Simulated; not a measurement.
# BaZrO3 (Pm-3m): how G0W0 depends on its starting point

Aim: G0W0 for BaZrO3 (Pm-3m) on several starting functionals, at one mesh, band count and screening cutoff.

Main program and level: unnamed code; G0W0 on several functionals, plane waves, PAW.

In doubt: masses and optical values from hybrid runs of this build are listed as unsure (step 4), which bears on the screening that GW takes from such a start.

**1. Starting point**

Symmetry: Pm-3m, No. 221, cubic system. Conventional cell: a = 4.191 Å, b = 4.191 Å, c = 4.191 Å, α = 90.00°, β = 90.00°, γ = 90.00°. Nearest to Ba lie 12 O at 2.96 Å. Nearest to Zr lie 6 O at 2.10 Å. Nearest to O lie 2 Zr at 2.10 Å and 4 Ba at 2.96 Å. Farther neighbours and most contacts between anions are not listed.

Coordinates:

```cif
data_structure
_symmetry_space_group_name_H-M 'Pm-3m'
_symmetry_Int_Tables_number 221
_cell_length_a 4.1913
_cell_length_b 4.1913
_cell_length_c 4.1913
_cell_angle_alpha 90.000
_cell_angle_beta 90.000
_cell_angle_gamma 90.000
_cell_volume 73.63
loop_
_atom_site_label
_atom_site_type_symbol
_atom_site_symmetry_multiplicity
_atom_site_Wyckoff_symbol
_atom_site_fract_x
_atom_site_fract_y
_atom_site_fract_z
_atom_site_occupancy
Ba1 Ba 1 a 0.00000 0.00000 0.00000 1
Zr1 Zr 1 b 0.50000 0.50000 0.50000 1
O1 O 3 c 0.00000 0.50000 0.50000 1
```

The cell and positions come from the Crystallography Open Database and are kept as given unless a step says otherwise. Spin-orbit coupling is left out unless a step names it. The default PAW set here is soft_2. Its files were made with PBE.

**2. G0W0 on PBE**

G0W0 replaces the xc potential by the self-energy, built once from these orbitals. Only a window of levels is corrected, while the sums run over the empty bands that the input names.

This step: G0W0 on PBE, plane waves, PAW.

input.yaml

```yaml
crystal:
  lattice:
    - [4.19134, 0.0, 0.0]
    - [0.0, 4.19134, 0.0]
    - [0.0, 0.0, 4.19134]
  atoms:
    - { symbol: Ba, position: [0.0, 0.0, 0.0] }
    - { symbol: Zr, position: [0.5, 0.5, 0.5] }
    - { symbol: O, position: [0.0, 0.5, 0.5] }
    - { symbol: O, position: [0.5, 0.0, 0.5] }
    - { symbol: O, position: [0.5, 0.5, 0.0] }
kpoints:
  mp_grid: { grid: [4, 4, 4] }
hamiltonian:
  xc: pbe
scf:
  occupations: { method: fixed }
gw:
  n_empty_bands: 219
  ecut_chi: 120
  qp_bands: [v2, c2]
  qp_kpoints: band_edges
  screening: { model: contour_deformation }
```

Launch:

```console
> dft run input.yaml --threads 3 --pin off --max-ram 64512MiB --backend cuda --events-out ev --progress --plain --runs-dir out --devices 1 --max-vram 24GiB  # rebuilt from the run's record
```

Numbers of over 12 decimals in the logs are rounded to 6 here.

What it wrote:

```text
GPUs: using 1 of 1 available (devices: 1).
Engine: dft, x86_64-unknown-linux-gnu
Pseudopotentials: kind: paw
Pseudopotential: Ba, paw, valence charge 10, recommended cutoff 420 eV (normal), Ba.paw
Pseudopotential: Zr, paw, valence charge 12, recommended cutoff 420 eV (normal), Zr.paw
Pseudopotential: O, paw, valence charge 6, recommended cutoff 420 eV (normal), O.paw
Functional definition: PBE
  parameter kappa = 0.804
  parameter beta = 0.066725
  exchange = pbe_x(kappa = kappa, mu = beta*pi^2/3)
  correlation = pbe_c(beta = beta)
device memory: the entry about to start is reckoned to put 0.6 GiB on a device that reports 66.7 GiB free (of which the cap on the GPU budget leaves the run 24.0 GiB)
GPU FFT provider: cuFFT
GPU libraries: cuBLAS 13.8.2, cuFFT 12.4.0, cuSOLVER 12.3.4
Crystal: 5 atoms, lattice volume = 73.631 Å³
Basis set: ecut = 420 eV, 1419 PW (Γ)
Bands: 25, of which v1, the nominal top of the filled ones, is band 20 counted from 1 (19 counted from 0)
Symmetry: 48 space group operations
Space group: Pm-3m (ITA 221), of the structure as read, at distance tolerance 4.2e-5 Å
k-points: 10 of 64
Non-local potential: Ba, projectors of the file, l = 0: 3, l = 1: 2, l = 2: 2, l = 3: 2
Non-local potential: Zr, projectors of the file, l = 0: 3, l = 1: 2, l = 2: 2, l = 3: 2
Non-local potential: O, projectors of the file, l = 0: 2, l = 1: 2, l = 2: 1
PAW form: soft (Blöchl's): semilocal exchange-correlation on the pseudo side does not see the compensation charge
PAW one-centre angular grid: Ba, 194 points (default); XC on 64 Gauss nodes
PAW one-centre angular grid: Zr, 590 points (default); XC on 64 Gauss nodes
PAW one-centre angular grid: O, 110 points (default); XC on 64 Gauss nodes
Initial density: superposition of atomic densities (neutral atoms: chi_scale 0, normalization atom), corrected by the library's trained network
Initial wavefunctions: pseudopotential atomic-orbital guess
GPU buffer pool allocated for 27000 grid points (all kernels)
GPU transforms: local potential and band sums: pruned to the plane-wave sphere, on 30×30×30
Functional: x = pbe(κ = 0.804, μ = 0.219515), c = pbe(β = 0.066725)
SCF iter   1: F=—  HF=-11844.660327 eV  |F-HF|=—  |Δ(HF+E_count)|=         —  Δρ=6.78e-4  dr2=9.52e-5  ethr=1.77e-3  ⟨swp⟩=4.1  Hψ=1090  notcnv=0  defer=22
preconditioner: auto → Resta (q_TF=auto, 2.464 Å⁻¹)  ε∞=3.7  [insulator: Δε(μ)=3.227 eV  Ē_g=16.153 eV  n_scr=18 (ndim 8)  ℏωp=26.7 eV  f_vac=0.000  ε∞_Penn≈3.7]
SCF iter   2: F=—  HF=-11844.660562 eV  |F-HF|=—  |Δ(HF+E_count)|=   2.36e-4  Δρ=4.15e-4  dr2=5.18e-5  ethr=2.38e-7  ⟨swp⟩=3.0  Hψ=618  notcnv=0  defer=26
SCF iter   3: F=—  HF=-11844.660684 eV  |F-HF|=—  |Δ(HF+E_count)|=   1.21e-4  Δρ=2.40e-4  dr2=2.74e-5  ethr=1.29e-7  ⟨swp⟩=2.0  Hψ=390  notcnv=0  defer=27
SCF iter   4: F=—  HF=-11844.660690 eV  |F-HF|=—  |Δ(HF+E_count)|=   6.12e-6  Δρ=6.33e-5  dr2=1.45e-6  ethr=6.86e-8  ⟨swp⟩=2.0  Hψ=333  notcnv=0  defer=27
SCF iter   5: F=—  HF=-11844.660692 eV  |F-HF|=—  |Δ(HF+E_count)|=   1.87e-6  Δρ=1.48e-5  dr2=1.23e-7  ethr=3.63e-9  ⟨swp⟩=2.2  Hψ=413  notcnv=0  defer=29
SCF iter   6: F=-11844.660692 eV  HF=-11844.660692 eV  |F-HF|=4.03e-9  |Δ(HF+E_count)|=   1.68e-8  Δρ=2.87e-6  dr2=6.47e-9  ethr=2.50e-10  ⟨swp⟩=9.0  Hψ=1066  notcnv=0
SCF 1 converged in 6 iterations: F = -11844.660692 eV  dr2 = 6.47e-9
  greatest PAW one-centre occupation: 0.995 electrons in one spin orbital (limit 2), on the Zr atom at site 1 (counted from 0), in its partial waves of l = 0
device memory: the entry about to start is reckoned to put 0.7 GiB on a device that reports 71.4 GiB free (of which the cap on the GPU budget leaves the run 24.0 GiB)
NSCF: frozen V_eff on 10 k-points, pencils in batches of 32, up to order 100
the band table was solved once the SCF had ended and its energy, with any forces and stress, was formed, with the checks that follow a solve (1141 applications of the Hamiltonian). They found nothing against the state; the energy, forces and stress were not computed again (output.eigenvalues in the input reference)
device memory: the entry about to start is reckoned to put 3.9 GiB on a device that reports 70.2 GiB free (of which the cap on the GPU budget leaves the run 24.0 GiB)
NSCF: frozen V_eff on 10 k-points
G₀W₀ screening: q 1/10
[... further progress lines ...]
SCF converged after 6 iterations
Free energy (F): -11844.660692 eV
Harris-Foulkes:  -11844.660692 eV  (|F-HF|=4.03e-9)
Internal energy: -11844.660692 eV  (E = F + TS)
E sigma→0 (E₀):  -11844.660692 eV
Fermi energy:    9.832809 eV
--- Per-component energies (eV) ---
  E_band       = -90.941181
  E_kinetic    = 1034.061787
  E_local      = -1940.215959  (includes V_loc(G=0)·N_el)
  E_nonlocal   = 275.947523
  E_hartree    = 688.064428
  E_xc         = -556.321668
  E_vxc        = -615.808301  (∫ρ·V_xc dr)
  E_paw        = -8652.427179  (= ΣΔE_a)
  E_vpaw       = -221.060337  (= ΣTr[D̂ρ^β])
  E_aug_tail   = 0.007366  (compensation charges beyond the density's cutoff)
  E_ewald      = -2693.776990
  E_smearing   = -0.000000  (= −TS)
  E_closure    = -0.000000  (closes the sum)
  Σ components = -11844.660692   (vs F -11844.660692, Δ=0.00e0)
--- Band table (eV; the first three rows and the last of 10) ---
  k-point 0: bands = [... 16 lower, 8.8343, 9.6370, 9.6370, 9.6370, 13.0668, 13.0668, 13.0668, 14.5816, ... 1 higher]
  k-point 1: bands = [... 16 lower, 8.4886, 8.5865, 9.4899, 9.4899, 13.2353, 14.2512, 14.2512, 15.4179, ... 1 higher]
  k-point 2: bands = [... 16 lower, 8.1127, 8.1947, 9.4072, 9.4072, 13.4330, 15.5478, 15.5478, 16.3475, ... 1 higher]
  k-point 9: bands = [... 16 lower, 7.3392, 9.8328, 9.8328, 9.8328, 15.9012, 15.9012, 15.9012, 16.8255, ... 1 higher]
--- G₀W₀: contour deformation, 6 samples at zero and on the imaginary axis and 1 off it, 64 q-points, 219 empty bands' worth ---
  eigenvalues of the whole cell's RPA ε∞ on this k-mesh (on a slab, of 1 + 4πα/V) = 4.7474, 4.7474, 4.7474; static W/v taken at q = 0 is 0.210643
  bands read: the sum over 239 bands ends inside a degenerate multiplet in 1 slot, whose members it reads at an even weight; the widest, k=6: bands 239 to 240 (counted from 1) at 1/2 each
  gw.qp_kpoints: band_edges: 8 of 10 stored k-points solved, in 1 pass; an edge of the gap read off the rows below is read off those points alone
    valence top: of the k-points left out ik 3 came nearest to being solved in a further pass, in band 19 (counted from 1, as in the quasiparticle table): it holds the edge there only if its correction is more favourable than any solved in that band by at least 0.548 eV; those differ by 0.133 eV
    conduction bottom: of the k-points left out ik 3 came nearest to being solved in a further pass, in band 21 (counted from 1, as in the quasiparticle table): it holds the edge there only if its correction is more favourable than any solved in that band by at least 1.128 eV; those differ by 0.455 eV
    ik  band        ε_KS         Σx   Σc(E_QP)       V_xc       Z   E_QP_lin       E_QP  E_QP is
     0    19      9.6370   -26.4403     4.6318   -21.2626  0.7536     9.0871     9.0910  root
     0    20      9.6370   -26.4403     4.6318   -21.2626  0.7536     9.0871     9.0910  root
     0    21     13.0668    -9.5629    -4.7423   -15.1695  0.8131    13.9384    13.9311  root
     0    22     13.0668    -9.5629    -4.7423   -15.1695  0.8131    13.9384    13.9311  root
     1    19      9.4899   -26.4630     4.6543   -21.2396  0.7542     8.9165     8.9208  root
     1    20      9.4899   -26.4630     4.6543   -21.2396  0.7542     8.9165     8.9208  root
     1    21     13.2353    -9.7662    -4.8435   -15.5204  0.8106    14.1545    14.1460  root
     1    22     14.2512   -11.1355    -4.7778   -16.9231  0.7956    15.2729    15.2609  root
     2    19      9.4072   -26.6002     4.7095   -21.3041  0.7544     8.8160     8.8206  root
     2    20      9.4072   -26.6002     4.7095   -21.3041  0.7544     8.8160     8.8206  root
     2    21     13.4330   -10.0640    -4.9803   -16.0176  0.8070    14.4166    14.4064  root
     2    22     15.5478   -12.5469    -5.2835   -19.0368  0.7715    16.7781    16.7542  root
     4    19      9.1804   -26.6134     4.6992   -21.2895  0.7565     8.5505     8.5558  root
     4    20      9.3957   -24.8501     4.5240   -19.7310  0.7459     8.7954     8.8005  root
     4    21     14.4845   -11.5322    -4.9458   -17.5613  0.7905    15.5826    15.5677  root
     4    22     15.5327   -12.7079    -5.1554   -19.0613  0.7717    16.7536    16.7307  root
     5    19      9.0648   -26.8005     4.7727   -21.3746  0.7568     8.4057     8.4116  root
     5    20      9.7849   -25.3642     4.5501   -20.2764  0.7463     9.2433     9.2473  root
     5    21     15.5397   -12.8707    -5.0960   -19.1633  0.7709    16.7589    16.7362  root
     5    22     15.5397   -12.8707    -5.0960   -19.1633  0.7709    16.7589    16.7362  root
     7    19      9.3031   -24.6951     4.5196   -19.5622  0.7461     8.6842     8.6898  root
     7    20      9.4067   -24.7713     4.5290   -19.6553  0.7454     8.8146     8.8197  root
     7    21     15.1078   -11.6974    -5.0083   -17.8145  0.7847    16.2337    16.2165  root
     7    22     15.7646   -11.2933    -5.0869   -17.4687  0.7821    16.8708    16.8530  root
     8    19      9.3560   -24.7951     4.5305   -19.6652  0.7459     8.7512     8.7565  root
     8    20      9.8090   -25.4282     4.5515   -20.3473  0.7463     9.2757     9.2796  root
     8    21     15.8659   -11.9839    -5.0452   -18.1691  0.7765    17.0260    17.0059  root
     8    22     15.8659   -11.9839    -5.0452   -18.1691  0.7765    17.0260    17.0059  root
     9    19      9.8328   -25.4957     4.5535   -20.4220  0.7463     9.3089     9.3125  root
     9    20      9.8328   -25.4957     4.5535   -20.4220  0.7463     9.3089     9.3125  root
     9    21     15.9012    -7.5861    -4.3619   -12.6896  0.8276    16.6481    16.6428  root
     9    22     15.9012    -7.5861    -4.3619   -12.6896  0.8276    16.6481    16.6428  root
```

Wall time 14 s (1 × NVIDIA H100 80GB HBM3 (shared by 3 runs) with 3 threads of AMD EPYC 7R13 (Zen 3), shared host); peak memory 1.2 GiB.

Numbers from this step:

| Item | Value |
| --- | --- |
| bands summed | 239 |
| RPA ε∞ on this mesh (eigenvalues) | 4.747, 4.747, 4.747 |
| plane waves in the screening matrix | 251 |
| q-points in the mesh | 64 |
| G0W0 gap on the mesh | 4.619 eV |
| k of the valence top | -0.5, -0.5, -0.5 |
| k of the conduction bottom | 0, 0, 0 |
| starting gap on the mesh | 3.234 eV |
| Z at the valence top | 0.7463 |
| Z at the conduction bottom | 0.8131 |
| least direct G0W0 gap on the computed points | 4.840 eV |

The gap on the mesh goes from 3.23 eV to 4.62 eV, a correction of +1.38 eV. Between the two edge states, bare exchange in place of the xc potential would open the gap by 10.68 eV, and correlation takes back 9.30 eV.

**3. G0W0 on r2SCAN**

The same correction from a different start measures what one shot leaves open.

This step: G0W0 on r2SCAN, plane waves, PAW.

input.yaml: that of step 2 with these lines changed.

```diff
@@ -14,3 +14,3 @@
 hamiltonian:
-  xc: pbe
+  xc: r2scan
 scf:
```

What it wrote:

```text
GPUs: using 1 of 1 available (devices: 1).
[...]
GPU FFT provider: cuFFT
GPU libraries: cuBLAS 13.8.2, cuFFT 12.4.0, cuSOLVER 12.3.4
Crystal: 5 atoms, lattice volume = 73.631 Å³
Basis set: ecut = 500 eV, 1863 PW (Γ), exchange–correlation on 128×128×128 points (64 copies of the dense FFT grid, shifted against one another)
Bands: 25, of which v1, the nominal top of the filled ones, is band 20 counted from 1 (19 counted from 0)
Symmetry: 48 space group operations
[...]
k-points: 10 of 64
[...]
GPU buffer pool allocated for 32768 grid points (all kernels)
[...]
SCF iter   1: F=—  HF=-11875.300956 eV  |F-HF|=—  |Δ(HF+E_count)|=         —  Δρ=1.18e-2  dr2=1.35e-1  dr2_τ=2.33e-1  ethr=1.77e-3  ⟨swp⟩=4.1  Hψ=976  notcnv=0  defer=24
[...]
SCF iter   7: F=-11875.411255 eV  HF=-11875.411255 eV  |F-HF|=9.19e-9  |Δ(HF+E_count)|=   1.81e-8  Δρ=4.41e-6  dr2=1.54e-8  dr2_τ=4.89e-10  ethr=2.50e-10  ⟨swp⟩=8.6  Hψ=1029  notcnv=0
SCF 1 converged in 7 iterations: F = -11875.411255 eV  dr2 = 1.54e-8
[...]
NSCF: frozen V_eff on 10 k-points, pencils in batches of 32, up to order 100
[...]
NSCF: frozen V_eff on 10 k-points
G₀W₀ screening: q 1/10
[... further progress lines ...]
SCF converged after 7 iterations
Free energy (F): -11875.411255 eV
[...]
Internal energy: -11875.411255 eV  (E = F + TS)
E sigma→0 (E₀):  -11875.411255 eV
Fermi energy:    9.524566 eV
[...]
--- Band table (eV; the first three rows and the last of 10) ---
  k-point 0: bands = [... 16 lower, 8.4978, 9.3083, 9.3083, 9.3083, 13.2765, 13.2765, 13.2765, 14.7777, ... 1 higher]
  k-point 1: bands = [... 16 lower, 8.1652, 8.2823, 9.1582, 9.1582, 13.4452, 14.4536, 14.4536, 15.6219, ... 1 higher]
  k-point 2: bands = [... 16 lower, 7.8075, 7.8783, 9.0701, 9.0701, 13.6422, 15.7609, 15.7609, 16.5660, ... 1 higher]
  k-point 9: bands = [... 16 lower, 7.0115, 9.5246, 9.5246, 9.5246, 16.2242, 16.2242, 16.2242, 17.0691, ... 1 higher]
[...]
0    19      9.3083   -26.4612     4.4688   -21.7029  0.7672     9.0178     9.0187  root
     0    20      9.3083   -26.4612     4.4688   -21.7029  0.7672     9.0178     9.0187  root
     0    21     13.2765    -9.5697    -4.6481   -14.9952  0.8230    14.0592    14.0539  root
     0    22     13.2765    -9.5697    -4.6481   -14.9952  0.8230    14.0592    14.0539  root
     1    19      9.1582   -26.4926     4.4888   -21.6891  0.7677     8.8424     8.8435  root
     1    20      9.1582   -26.4926     4.4888   -21.6891  0.7677     8.8424     8.8435  root
     1    21     13.4452    -9.7721    -4.7441   -15.3364  0.8205    14.2715    14.2654  root
     1    22     14.4536   -11.0277    -4.7049   -16.6781  0.8073    15.4083    15.3991  root
[...]
9    19      9.5246   -25.5414     4.4052   -20.8700  0.7606     9.2575     9.2583  root
     9    20      9.5246   -25.5414     4.4052   -20.8700  0.7606     9.2575     9.2583  root
     9    21     16.2242    -7.5739    -4.2103   -12.3992  0.8386    16.8423    16.8392  root
     9    22     16.2242    -7.5739    -4.2103   -12.3992  0.8386    16.8423    16.8392  root
```

Run time: 11 s. Hardware: 1 × NVIDIA H100 80GB HBM3 (shared by 3 runs) with 3 threads; peak memory 1.3 GiB; 10 s of CPU time.

This step gave:

| Quantity | Value |
| --- | --- |
| bands summed | 239 |
| RPA ε∞ on this mesh (eigenvalues) | 4.254, 4.254, 4.254 |
| plane waves in the screening matrix | 251 |
| q-points in the mesh | 64 |
| G0W0 gap on the mesh | 4.796 eV |
| k of the valence top | -0.5, -0.5, -0.5 |
| k of the conduction bottom | 0, 0, 0 |
| starting gap on the mesh | 3.752 eV |
| Z at the valence top | 0.7606 |
| Z at the conduction bottom | 0.8230 |
| least direct G0W0 gap on the computed points | 5.035 eV |

Against the run with 4×4×4 mesh, 219 empty bands, screening to 120 eV on PBE, the gap moves by +0.18 eV, while the start moved by +0.52 eV.

**4. G0W0 on HSE06**

This step: G0W0 on HSE06, plane waves, PAW.

input.yaml: that of step 3 with these lines changed.

```diff
@@ -14,3 +14,3 @@
 hamiltonian:
-  xc: r2scan
+  xc: hse06
 scf:
```

What it wrote:

```text
GPUs: using 1 of 1 available (devices: 1).
[...]
davidson cushion auto → on  (no smearing: the cushion is to keep the highest requested band from converging to the state above it; pin scf.eigensolver.cushion to override)
[...]
GPU FFT provider: cuFFT
GPU libraries: cuBLAS 13.8.2, cuFFT 12.4.0, cuSOLVER 12.3.4
Crystal: 5 atoms, lattice volume = 73.631 Å³
Basis set: ecut = 420 eV, 1419 PW (Γ)
[...]
1    21     13.7059    -9.3728    -4.5564   -14.5539  0.8388    14.3335    14.3307  root
     1    22     14.7691   -10.5535    -4.5170   -15.7823  0.8276    15.4849    15.4810  root
[...]
9    19      8.8033   -25.5299     4.1410   -21.5147  0.7823     8.9289     8.9291  root
     9    20      8.8033   -25.5299     4.1410   -21.5147  0.7823     8.9289     8.9291  root
     9    21     16.4120    -7.3849    -4.0846   -12.0125  0.8529    16.9568    16.9550  root
     9    22     16.4120    -7.3849    -4.0846   -12.0125  0.8529    16.9568    16.9550  root
[key lines of the parts left out:]
Free energy (F): -11851.475844 eV
Fermi energy:    8.803301 eV
```

It took 40 s on 1 × NVIDIA H100 80GB HBM3 (shared by 3 runs) with 3 threads; peak memory 1.5 GiB; 48 s of CPU time.

Numbers from this step:

```yaml
bands_summed: 239
rpa_eps_infinity_on_this_mesh_eigenvalues: 3.777, 3.777, 3.777
plane_waves_in_the_screening_matrix: 251
g0w0_gap_on_the_mesh: 5.188 eV
k_of_the_valence_top: -0.5, -0.5, -0.5
k_of_the_conduction_bottom: 0, 0, 0
starting_gap_on_the_mesh: 4.713 eV
least_direct_g0w0_gap_on_the_computed_points: 5.450 eV
```

Against the run with 4×4×4 mesh, 219 empty bands, screening to 120 eV on r2SCAN, the gap moves by +0.39 eV, while the start moved by +0.96 eV.

**5. Side by side**

All on the 4×4×4 mesh with 219 empty bands and screening to 120 eV. Times are wall times on 1 × NVIDIA H100 80GB HBM3 (shared by 3 runs) with 3 threads of AMD EPYC 7R13 (Zen 3), shared host, good to a factor of about two.

```csv
start,starting gap (eV),shift (eV),G0W0 gap (eV),RPA ε∞ (harmonic mean),"Z (valence, conduction)",time
PBE,3.23,+1.38,4.62,4.75,"0.75, 0.81",14 s
r2SCAN,3.75,+1.04,4.80,4.25,"0.76, 0.82",11 s
HSE06,4.71,+0.48,5.19,3.78,"0.78, 0.84",40 s
```

How the two edges are built up, in eV (the quasiparticle level is the starting level plus Σx plus Σc less Vxc):

```csv
run,edge,start,Σx,Σc,Vxc,Z,QP
PBE,valence top,9.83,-25.50,4.55,-20.42,0.75,9.31
PBE,conduction bottom,13.07,-9.56,-4.74,-15.17,0.81,13.93
r2SCAN,valence top,9.52,-25.54,4.41,-20.87,0.76,9.26
r2SCAN,conduction bottom,13.28,-9.57,-4.65,-15.00,0.82,14.05
HSE06,valence top,8.80,-25.53,4.14,-21.51,0.78,8.93
HSE06,conduction bottom,13.52,-9.18,-4.47,-14.25,0.84,14.12
```

For a hybrid start, Vxc holds its share of exact exchange.

**6. Summary of results**

| Item | Value |
| --- | --- |
| G0W0@PBE | 4.62 eV (start 3.23 eV) |
| G0W0@r2SCAN | 4.80 eV (start 3.75 eV) |
| G0W0@HSE06 | 5.19 eV (start 4.71 eV) |
| known limits | not at the basis limit; no spin-orbit coupling; coarse k mesh |

In words: The starting gaps span 1.48 eV and the G0W0 gaps 0.57 eV. Between PBE and HSE06, 0.57 eV of the 1.48 eV survives, 39 %. HSE06 screens less than PBE (ε∞ 3.78 against 4.75). Of the 0.57 eV by which its G0W0 gap is higher, the correlation part gives +0.69 eV, and exchange with the one-particle terms, which follow the orbitals, −0.12 eV. The smallest correction, +0.48 eV, is on HSE06, the start nearest to reproducing itself. Bands and cutoff are finite, so the gap is not at the basis limit. The miss can reach some tenths of an eV and take either sign; the mesh is an error of its own. The 4×4×4 mesh is coarse for this cell (its supercell is 17 Å along the shortest edge). The RPA ε∞ on it, from the PBE start, is 4.75; such meshes misread the long-range screening, most where the gap is narrow. This is the ideal cubic cell; many perovskites, halides above all, are cubic only on average, and local tilts or off-centring can widen the gap. The many-body steps are scalar-relativistic: spin-orbit coupling is not in them.

[Paths, hosts, dates, memory and timing lines, banners, echoed tables and standing remarks are left out of the program output.]

[Logs are printed without paths, hosts, clocks, repeated set-up lines and the standing remarks that a program may print on its own settings, such as how far it seeks lower states.]

[Runs of the session that timed out or met a known fault of the program may be left out.]

[Cells called generated may have been cut or substituted from an entry of the Crystallography Open Database or the Materials Project.]

[Hosts, paths, dates, database ids (printed as entryN), source tags and the programs' standing remarks are cut or masked in the printed files.]
